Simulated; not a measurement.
# Bands by layer and vacuum level of the (100) face of bcc Cs (6-atom slab), part 2 of 2

Wanted: the bands by layer, the work function or ionisation potential, and valence spectra of the (100) face of bcc Cs (6-atom slab). Spin–orbit coupling is left out of the bands unless a step names it.

DFT, PBEsol, plane-wave PAW, default files, scalar-relativistic.

So far, work function, upper face (eV): step 2 (relaxing the atoms) 2.00.

## 3. Bands by layer

The main run: bands along the zone's path, each state's share in the top and middle regions, the DOS and the planar potential.

The input, input.yaml:

```yaml
crystal:
  lattice:
    - [6.067, 0.0, 0.0]
    - [0.0, 6.067, 0.0]
    - [0.0, 0.0, 28.1675]
  atoms:
    - { symbol: Cs, position: [1.0, 1.0, 0.769237597] }
    - { symbol: Cs, position: [0.5, 0.5, 0.661542558] }
    - { symbol: Cs, position: [1.0, 1.0, 0.553847519] }
    - { symbol: Cs, position: [0.5, 0.5, 0.446152481] }
    - { symbol: Cs, position: [1.0, 1.0, 0.338457442] }
    - { symbol: Cs, position: [0.5, 0.5, 0.230762403] }
kpoints:
  mp_grid: { grid: [6, 6, 1] }
scf:
  occupations: { method: fermi_dirac, width: 0.05 }
  n_extra_bands: 34
hamiltonian:
  xc: pbesol
  pseudopotentials: { kind: paw }
output:
  forces: true
  write_potential: true
  volumetric_format: []
  efg: { contact_densities: true }
  dos:
    projected: true
    de: 0.05
    e_range: [-30, 12]
    method: { smearing: { sigma: 0.15, scheme: gaussian } }
  eigenstates:
    kpoints:
      - [0.5, 0.5, 0.0]
      - [0.475, 0.475, 0.0]
      - [0.45, 0.45, 0.0]
      - [0.425, 0.425, 0.0]
      - [0.4, 0.4, 0.0]
      - [0.375, 0.375, 0.0]
      # [... 40 more points ...]
      - [0.5, 0.42857143, 0.0]
      - [0.5, 0.46428571, 0.0]
    e_range: [-8.0, 4.0]
    unfold:
      supercell_matrix: [[1, 0, 0], [0, 1, 0], [0, 0, 1]]
      layers:
        axis: 3
        edges: [0.088755, 0.28461, 0.446152, 0.553848, 0.71539, 0.911245]
```

Launch:

```
$ dft run input.yaml --threads 4 --pin off --max-ram 10240MiB --backend cpu --events-out ev --progress --plain --runs-dir out
```

Numbers of over 12 decimals in the logs are rounded to 6 here.

The log of the run:

```text
[...]
Cs: output.efg is read without spin–orbit coupling, which moves field gradients at and beside such atoms by some per cent and up to a factor of two; PAW files take it under magnetization.noncollinear and magnetization.spin_orbit
[...]
Crystal: 6 atoms, lattice volume = 1036.803 Å³
Basis set: ecut = 420 eV, 20259 PW (Γ), exchange–correlation on 90×90×384 points (8 copies of the dense FFT grid, shifted against one another)
Bands: 61, of which v1, the nominal top of the filled ones, is band 27 counted from 1 (26 counted from 0)
Symmetry: 16 space group operations
[...]
k-points: 10 of 36
[...]
SCF iter   1: F=—  HF=-33514.471239 eV  |F-HF|=—  |Δ(HF+E_count)|=         —  Δρ=1.16e-3  dr2=1.13e0  ethr=1.77e-3  ⟨swp⟩=9.3  Hψ=4059  notcnv=0  defer=84
[...]
SCF iter   7: F=-33514.416430 eV  HF=-33514.416430 eV  |F-HF|=3.84e-8  |Δ(HF+E_count)|=   6.07e-8  Δρ=2.01e-6  dr2=8.80e-8  ethr=1.85e-10  ⟨swp⟩=24.4  Hψ=5954  notcnv=0
SCF 1 converged in 7 iterations: F = -33514.416430 eV  dr2 = 8.80e-8
[...]
NSCF: frozen V_eff on 48 k-points
[...]
SCF converged after 7 iterations
Free energy (F): -33514.416430 eV
[...]
Internal energy: -33514.355188 eV  (E = F + TS)
E sigma→0 (E₀):  -33514.385809 eV
Entropy (-TS):   -0.061242 eV (-10.207 meV/atom)
Fermi energy:    0.804523 eV
[...]
--- Forces (eV/Å), atoms counted from 1 ---
  atom   1  Cs     0.00000000     0.00000000     0.00238670
  atom   2  Cs     0.00000000     0.00000000    -0.02225010
  atom   3  Cs     0.00000000     0.00000000     0.01006139
  atom   4  Cs     0.00000000     0.00000000    -0.01006139
  atom   5  Cs     0.00000000     0.00000000     0.02225010
  atom   6  Cs     0.00000000     0.00000000    -0.00238670
  max |Σ_I F_I| component: 8.67e-19 eV/Å
--- PAW observables at the nuclei: V_zz in 10²¹ V/m², potentials from the cell's mean, atoms counted from 1 ---
  atom   1  Cs V_zz =    +1.490213   η = 0.0000   by run symmetry: allowed
            electrostatic potential = -9365.361691 V   contact ρ = 1898011.814567 e/Å³
  atom   2  Cs V_zz =    +0.142345   η = 0.0000   by run symmetry: allowed
            electrostatic potential = -9365.724973 V   contact ρ = 1898012.938641 e/Å³
  atom   3  Cs V_zz =    +0.042821   η = 0.0000   by run symmetry: allowed
            electrostatic potential = -9365.704303 V   contact ρ = 1898013.352005 e/Å³
  atom   4  Cs V_zz =    +0.042821   η = 0.0000   by run symmetry: allowed
            electrostatic potential = -9365.704303 V   contact ρ = 1898013.352005 e/Å³
  atom   5  Cs V_zz =    +0.142345   η = 0.0000   by run symmetry: allowed
            electrostatic potential = -9365.724973 V   contact ρ = 1898012.938641 e/Å³
  atom   6  Cs V_zz =    +1.490213   η = 0.0000   by run symmetry: allowed
            electrostatic potential = -9365.361691 V   contact ρ = 1898011.814567 e/Å³
--- Band table (eV; the first three rows and the last of 10) ---
  k-point 0: bands = [... 23 lower, -9.7344, -0.7992, -0.5031, -0.0336, 0.5393, 1.0522, 1.3870, 1.5138, ... 30 higher]
  k-point 1: bands = [... 23 lower, -9.7359, -0.6446, -0.3589, 0.0934, 0.6453, 1.1444, 1.4680, 1.5040, ... 30 higher]
  k-point 2: bands = [... 23 lower, -9.7348, -0.2082, 0.0438, 0.4320, 0.8766, 1.1096, 1.1691, 1.5143, ... 30 higher]
  k-point 9: bands = [... 23 lower, -9.7386, 0.9478, 0.9478, 1.2667, 1.2667, 1.6704, 1.6704, 1.7088, ... 30 higher]
```

It took 34 s on 4 threads of Intel Xeon 6975P-C (Granite Rapids), shared host; peak memory 2.7 GiB; 2.2 min of CPU time.

Numbers from this step:

```
zero of energy                                 : Fermi level
share of occupied states in no projected shell : 0.0038 of the occupied states in the window
DOS at the Fermi level                         : 7.277 states/eV/cell
```

A(k,E), total over k along the path and E. Zero: Fermi level.

Values in eV⁻¹, 12 rows by 16 columns, each cell a mean:
```
 7.2  7.3  7.0  9.3 11.7 12.9 13.4 13.1 11.1  9.2  9.0  9.0  8.7  8.1  8.1  7.3
 6.5  6.1  6.5  8.0  9.4 10.1 10.1 10.2 10.7 11.0 10.7 10.2  8.7  6.8  6.1  6.5
11.7 11.4 10.8  9.2  7.1  5.8  5.3  5.5  6.1  6.2  6.2  6.5  7.6  9.5 11.0 11.7
 4.6  4.8  3.9  3.0  2.8  2.9  2.9  2.9  3.1  3.7  4.4  4.7  5.2  5.8  5.3  4.6
 0.4  0.6  1.7  2.5  2.4  2.0  1.9  1.9  2.2  2.7  2.4  2.2  1.6  0.8  0.4  0.3
 0.1  0.1  0.2  0.3  0.9  1.5  1.8  1.7  1.2  0.5  0.2  0.2  0.2  0.1  0.1  0.1
 0.1  0.1  0.1  0.1  0.1  0.1  0.1  0.1  0.1  0.1  0.1  0.1  0.1  0.1  0.1  0.1
 0.0  0.0  0.0  0.0  0.1  0.1  0.1  0.1  0.1  0.0  0.0  0.0  0.0  0.0  0.0  0.0
 0.0  0.0  0.0  0.0  0.0  0.0  0.0  0.0  0.0  0.0  0.0  0.0  0.0  0.0  0.0  0.0
 0.0  0.0  0.0  0.0  0.0  0.0  0.0  0.0  0.0  0.0  0.0  0.0  0.0  0.0  0.0  0.0
 0.0  0.0  0.0  0.0  0.0  0.0  0.0  0.0  0.0  0.0  0.0  0.0  0.0  0.0  0.0  0.0
 0.0  0.0  0.0  0.0  0.0  0.0  0.0  0.0  0.0  0.0  0.0  0.0  0.0  0.0  0.0  0.0
```
Columns: k along the path (Å⁻¹) from 0 to 1.77; rows upwards: E (eV) from -7.7 to 3.39.

A(k,E), top over k along the path and E. Zero: Fermi level.

Values in eV⁻¹, 12 rows by 16 columns, each cell a mean:
```
1.60 1.50 1.42 1.63 2.03 2.45 2.75 2.65 2.20 1.86 1.77 1.74 1.64 1.52 1.65 1.61
2.26 2.00 1.86 1.98 1.98 1.78 1.60 1.64 1.90 2.10 2.20 2.19 2.09 1.96 2.02 2.26
1.95 2.03 1.93 1.59 1.33 1.25 1.22 1.23 1.30 1.33 1.30 1.30 1.44 1.71 1.95 1.95
0.65 0.74 0.70 0.59 0.54 0.51 0.48 0.49 0.55 0.66 0.83 0.93 0.95 0.96 0.79 0.65
0.05 0.08 0.22 0.41 0.49 0.46 0.45 0.45 0.48 0.48 0.33 0.24 0.17 0.10 0.06 0.05
0.02 0.02 0.03 0.04 0.10 0.19 0.25 0.22 0.14 0.06 0.03 0.03 0.03 0.02 0.02 0.02
0.01 0.01 0.01 0.01 0.02 0.02 0.02 0.02 0.02 0.02 0.01 0.01 0.01 0.01 0.01 0.01
0.01 0.01 0.01 0.01 0.01 0.01 0.01 0.01 0.01 0.01 0.01 0.01 0.01 0.01 0.01 0.01
0.01 0.01 0.01 0.01 0.01 0.01 0.01 0.01 0.01 0.01 0.01 0.01 0.01 0.01 0.01 0.01
0.00 0.00 0.00 0.00 0.00 0.00 0.00 0.00 0.00 0.00 0.00 0.00 0.00 0.00 0.00 0.00
0.00 0.00 0.00 0.00 0.00 0.00 0.00 0.00 0.00 0.00 0.00 0.00 0.00 0.00 0.00 0.00
0.00 0.00 0.00 0.00 0.00 0.00 0.00 0.00 0.00 0.00 0.00 0.00 0.00 0.00 0.00 0.00
```
Columns: k along the path (Å⁻¹) from 0 to 1.77; rows upwards: E (eV) from -7.7 to 3.39.

A(k,E), middle over k along the path and E. Zero: Fermi level.

Ten even steps from '0' (0.00 eV⁻¹) to '9' (2.88 eV⁻¹), each cell a mean:
```
344434788765556554334444445443
211111113679997654333322211112
000011124566667776544432110000
333344554311111233444555433333
777765432221112222333444577777
444344433333333333211111123444
332221100111111111222223333333
001111111000000011113333211000
000001110111111101110000000000
000000001111111110000000000000
000000000000000000000000000000
000000000000000000000000000000
000000000000000000000000000000
000000000000000000000000000000
000000000000000000000000000000
000000000000000000000000000000
000000000000000000000000000000
000000000000000000000000000000
000000000000000000000000000000
000000000000000000000000000000
000000000000000000000000000000
000000000000000000000000000000
```
Columns: k along the path (Å⁻¹) from 0 to 1.77; rows upwards: E (eV) from -7.7 to 3.39.

Peaks of A(k,E) at the labelled points: for each region the eleven nearest the zero at most, each over 6 % of that point's highest, and the highest may be left out; weight and spread sum the levels within three half widths or 0.3 eV, so near peaks share levels. Peaks of the spectral function, the first 40 of 91 rows:

```csv
point,weight on,E (eV),A (1/eV),weight near the peak,rms spread of levels (eV)
M,total,0.14,7.54,2,0
M,total,0.46,8.465,2,0
M,total,0.9,23.48,10,0.117
M,total,1.18,11.18,10,0.212
M,total,1.46,9.66,6,0.229
M,total,1.76,14.67,6,0.142
M,total,2.08,8.317,2,0
M,total,2.74,7.708,2,0
M,total,3.2,12.91,6,0.125
M,total,3.46,10.4,8,0.196
M,top,0.16,0.642,0.129,0
M,top,0.46,1.566,0.397,0
M,top,0.9,3.543,1.527,0.122
M,top,1.18,1.814,1.248,0.205
M,top,1.76,5.826,1.96,0.1
M,top,2.08,2.845,0.698,0
M,top,2.74,1.538,0.372,0
M,top,3.16,3.221,1.319,0.122
M,top,3.46,2.001,1.858,0.178
M,middle,0.14,1.773,0.518,0
M,middle,0.46,0.651,0.073,0
M,middle,0.92,4.378,1.775,0.088
M,middle,1.46,2.062,0.713,0.117
M,middle,2.08,0.326,0.051,0
M,middle,2.74,1.09,0.299,0
M,middle,3.24,2.075,0.688,0.063
Γ,total,-1.6,3.668,2,0.148
Γ,total,-1.3,3.752,1,0
Γ,total,-0.84,3.624,1,0
Γ,total,-0.26,3.675,1,0
Γ,total,0.26,4.053,1,0
Γ,total,0.7,5.908,3,0.134
Γ,total,0.92,5.637,3,0.16
Γ,total,1.26,8.262,3,0.077
Γ,total,1.78,4.889,1,0
Γ,total,2.4,25.61,11,0.09
Γ,total,2.72,16.59,8,0.148
Γ,top,-1.6,0.338,0.28,0.13
Γ,top,-1.3,0.74,0.206,0
Γ,top,-0.84,0.943,0.27,0
```

The DOS has structure finer than the step of the table below, so its rows give means over 1 eV, whole bins alone (the curve runs from -26.1 to 3.17 eV). Peaks (eV: height): total -23.8: 28.9, -10.6: 79.9, 1.8: 21.9; Cs 5p -10.6: 79.6; Cs 6s 0.3: 7.03; Cs 6p* 1.8: 21.5; Cs 5s -23.8: 28.8.

* holds the states left over by the projection beside any projected weight of its own. DOS against E, zero at the Fermi level; means over each step; values in states/eV/cell:

```csv
E (eV),total,Cs 5p,Cs 6s,Cs 6p*,Cs 5s
-25,0.00908,0,1.9e-5,0,0.00906
-24,11.9,2.6e-4,0.0403,0,11.9
-23,0.0444,0,1.8e-4,0,0.0442
-22,0,0,0,0,0
-21,0,0,0,0,0
-20,0,0,0,0,0
-19,0,0,0,0,0
-18,0,0,0,0,0
-17,0,0,0,0,0
-16,0,0,0,0,0
-15,0,0,0,0,0
-14,0,0,0,0,0
-13,0,0,0,0,0
-12,0,0,0,0,0
-11,30.1,30.0,0.108,0.00196,0
-10,5.88,5.86,0.0191,3.4e-4,0
-9,0,0,0,0,0
-8,0,0,0,0,0
-7,0,0,0,0,0
-6,0,0,0,0,0
-5,0,0,0,0,0
-4,0,0,0,0,0
-3,0,0,0,0,0
-2,0.137,0,0.135,0.00141,0
-1,2.77,0,2.70,0.0749,0
0,7.23,0,6.10,1.14,0
1,15.7,0,1.41,14.3,0
2,18.0,0,0.527,17.5,0
```

This run's widths, added to any smearing of the DOS itself: Gaussian 0.35 eV, Lorentzian 0.05 eV. Intensity against binding energy, zero at the Fermi level; values in % of the maximum within 13 eV:

```csv
binding energy (eV),21.2 eV,100 eV,150 eV,1486.7 eV,8047.8 eV
0,0.0266,1.83,1.32,0.471,0.793
2,0.00788,0.0359,0.0293,0.0165,0.0232
4,0.0128,0.0152,0.0149,0.0135,0.0140
6,0.0259,0.0258,0.0265,0.0261,0.0262
8,0.0786,0.0713,0.0751,0.0782,0.0776
10,2.43,1.67,1.94,2.63,2.67
12,-,0.434,0.438,0.385,0.368
14,-,0.0592,0.0600,0.0545,0.0545
16,-,0.0296,0.0289,0.0235,0.0255
18,-,0.0277,0.0255,0.0168,0.0211
20,-,0.0454,0.0401,0.0208,0.0314
22,-,0.164,0.143,0.0662,0.113
24,-,109,91.5,36.1,62.2
26,-,0.174,0.144,0.0565,0.0950
```

Maxima picked by a test of local sharpness, so broad peaks and shoulders can be missing; peaks within 0.45 eV of a curve's cut are left out. Valence peaks, by row:

```csv
photon energy (eV),binding energy (eV),height (% of the maximum within 13 eV),main shell,its share (%)
100,24.1,119.1,Cs 5s,99.98
100,10.85,100,Cs 5p,99.93
150,24.1,95.18,Cs 5s,99.98
150,10.85,100,Cs 5p,99.95
1487,23.85,39.58,Cs 5s,99.97
1487,10.65,100,Cs 5p,99.97
8048,23.85,70.79,Cs 5s,99.97
8048,10.65,100,Cs 5p,99.95
```

The planar mean, electrostatic potential oscillates, so the rows of the table below give means over windows of 3.01 Å about each position, cut where the curve ends. Its maxima inside the range that stand out by 2 % of the span (Å: eV): 8.1: 0.941, 11.0: 0.959, 14.1: 0.957, 17.2: 0.959, 20.1: 0.941. Its minima: 6.5: -2.11, 9.5: -1.90, 12.6: -1.93, 15.6: -1.93, 18.6: -1.90, 21.7: -2.11.

From the Fermi level. Table of planar mean, electrostatic potential by z; means over each step:

```csv
z (Å),"planar mean, electrostatic potential (eV)"
1.50,1.99
4.51,1.15
7.52,-0.626
10.54,-0.534
13.54,-0.553
16.55,-0.545
19.56,-0.559
22.57,-0.200
25.58,1.95
```

Sums over each group's atoms; left-over states aren't shared out by site. Site centres, by row:

```csv
group,element,shell,occupied states,centre of occupied part (eV),centre up to the window's top (eV)
layer 1,Cs,5s,1.996,-24.14,-24.14
layer 1,Cs,6s,0.9382,-0.753,0.01244
layer 1,Cs,5p,5.986,-10.91,-10.91
layer 2,Cs,5s,1.992,-23.8,-23.8
layer 2,Cs,6s,0.9925,-1.065,-0.2276
layer 2,Cs,5p,5.975,-10.59,-10.59
layer 3,Cs,5s,1.992,-23.82,-23.82
layer 3,Cs,6s,1.002,-1.037,-0.217
layer 3,Cs,5p,5.974,-10.6,-10.6
other layers,Cs,5s,5.98,-23.92,-23.92
other layers,Cs,6s,2.933,-0.9554,-0.1423
other layers,Cs,5p,17.94,-10.7,-10.7
```

Window up to 3.2 eV. Shell moments, by row:

```csv
element,shell,occupied states an atom,centre of occupied part (eV),rms width of occupied part (eV),centre up to the window's top (eV),rms width up to the window's top (eV)
Cs,5s,1.993,-23.92,0.1905,-23.92,0.1905
Cs,6s,0.9776,-0.9554,2.449,-0.1423,2.025
Cs,5p,5.978,-10.7,0.1931,-10.7,0.1931
Cs,6p*,0.0489,-0.4367,0.9715,1.922,0.8249
```

The spectra weight each projected shell by its atomic cross section (Dirac–Hartree–Slater) and angular factor, for linear light with the analyser at 30° from the polarisation. Broadening, on top of any smearing of the DOS itself: a Gaussian of 0.35 eV and a Lorentzian of 0.05 eV plus 0 times the binding energy (full widths), Fermi edge at 300 K. Each atom is damped by exp[−depth/(λ cos θ)], θ = 60° from the normal, λ from the universal curve. Curves are cut 10 eV under the photon energy, above any shell that the free atom's threshold puts out of reach, or at the lower edge of the window: 11.2 eV at 21.2 eV, 26.1 eV at 100 eV, 26.1 eV at 150 eV, 26.1 eV at 1486.7 eV and 26.1 eV at 8047.8 eV. A star in tables and legends marks shells that hold the states left over by the projection (0.4 % of the filled ones), a stand-in for orbitals that the files don't project on. Dipole terms alone, which is rough above 3 keV; no background, satellites or final-state effects.

Share of each shell in the spectrum's area (%), by photon energy:

```csv
shell,21.2 eV,100 eV,150 eV,1486.7 eV,8047.8 eV
Cs 5s,0.0,53.2,48.3,28.2,40.9
Cs 6s,0.0,2.1,1.6,0.8,1.2
Cs 5p,100.0,44.6,50.0,71.0,57.9
```

Cross sections used, in Mb an electron:

```csv
shell,21.2 eV,100 eV,150 eV,1486.7 eV,8047.8 eV
Cs 5s,-,0.057,0.039,0.0013,5.1e-5
Cs 6s,0.010,0.0047,0.0027,7.6e-5,3.1e-6
Cs 5p,4.1,0.037,0.024,0.0011,2.8e-5
```

Regions along c: top from 20.2 to 25.7 Å, middle from 12.6 to 15.6 Å.

States with weight above 0.08 nearest the zero at M of the zone, within the window kept, -1.6 to 3.5 eV (levels that the program groups as degenerate share a row):

```csv
E (eV),"weight, total","weight, top","weight, middle"
0.14,2.00,0.13,0.52
0.46,2.00,0.40,0.07
0.87,2.00,0.53,0.41
0.90,2.00,0.12,0.52
0.91,2.00,0.26,0.09
0.99,2.00,0.31,0.60
1.19,2.00,0.31,0.15
1.46,2.00,0.25,0.56
1.75,2.00,0.91,0.01
1.77,2.00,0.80,0.07
```

States with weight above 0.08 nearest the zero at Γ of the zone, within the window kept, -1.6 to 3.5 eV (levels that the program groups as degenerate share a row):

```csv
E (eV),"weight, total","weight, top","weight, middle"
-1.31,1.00,0.21,0.02
-0.84,1.00,0.27,0.24
-0.27,1.00,0.25,0.07
0.25,1.00,0.18,0.14
0.58,1.00,0.06,0.26
0.71,1.00,0.07,0.26
0.91,1.00,0.20,0.02
1.10,1.00,0.29,0.01
1.26,1.00,0.38,0.01
1.26,1.00,0.26,0.24
```

States with weight above 0.08 nearest the zero at X of the zone, within the window kept, -1.6 to 3.5 eV (levels that the program groups as degenerate share a row):

```csv
E (eV),"weight, total","weight, top","weight, middle"
-0.38,2.00,0.13,0.54
-0.19,2.00,0.33,0.09
0.03,2.00,0.47,0.40
0.78,2.00,0.77,0.07
1.09,2.00,0.22,0.43
1.38,2.00,0.28,0.42
1.72,2.00,0.12,0.51
1.78,2.00,0.70,0.04
1.93,2.00,0.35,0.12
1.99,2.00,0.50,0.15
```

The largest force component on a free atom is 0.022 eV/Å, so the atoms are at rest for these settings too. At the Fermi level the DOS is 7.28 states/eV a cell, and on the broadened curves Cs 6s holds 90 % of the total there.

## 4. Outcome

* work function: 2.00 eV
* states held at the top: 0.78 eV at X (38 % on each face); 1.26 eV at Γ (38 % on each face); 1.75 eV at M (45 % on each face); 1.77 eV at M (40 % on each face)

In words: The Fermi level of the (100) face of bcc Cs (6-atom slab) lies 2.00 eV below the vacuum. 4 levels of weight over 0.3 between −3.0 and 3.0 eV at the labelled points keep to the outer layers (over 36 % in the top region, under 6 % in the middle), as surface states do (in so thin a slab a quantum-well level with a node in the middle can look the same); of these the nearest to the zero is at 0.78 eV (X), an empty state that only inverse or two-photon photoemission would see. At 1486.7 eV the valence spectrum has its highest listed peak within 13 eV at 10.7 eV (Cs 5p). The shell named is the one with most of the intensity, cross sections included, not always the one with most states there. In the main run, from 1486.7 eV towards hard X-rays the Cs 5s share grows by 13 points, as its cross section falls more slowly with photon energy than those of the shells it gains on. Small or evenly spaced maxima in the DOS and spectra can be ripples of the k-mesh or the slab's few quantum-well levels. Spin–orbit coupling is left out, which matters for the heavy atoms here.

[Logs are printed without paths, hosts, clocks, repeated set-up lines and the standing remarks that a program may print on its own settings, such as how far it seeks lower states.]

[Hosts, paths, dates, database ids (printed as entryN), source tags and the programs' standing remarks are cut or masked in the printed files.]

[Maps of the electrostatic potential energy from the program leave out the sawtooth potential of an applied field or a dipole correction, so their vacuum need not be flat; work functions include it.]
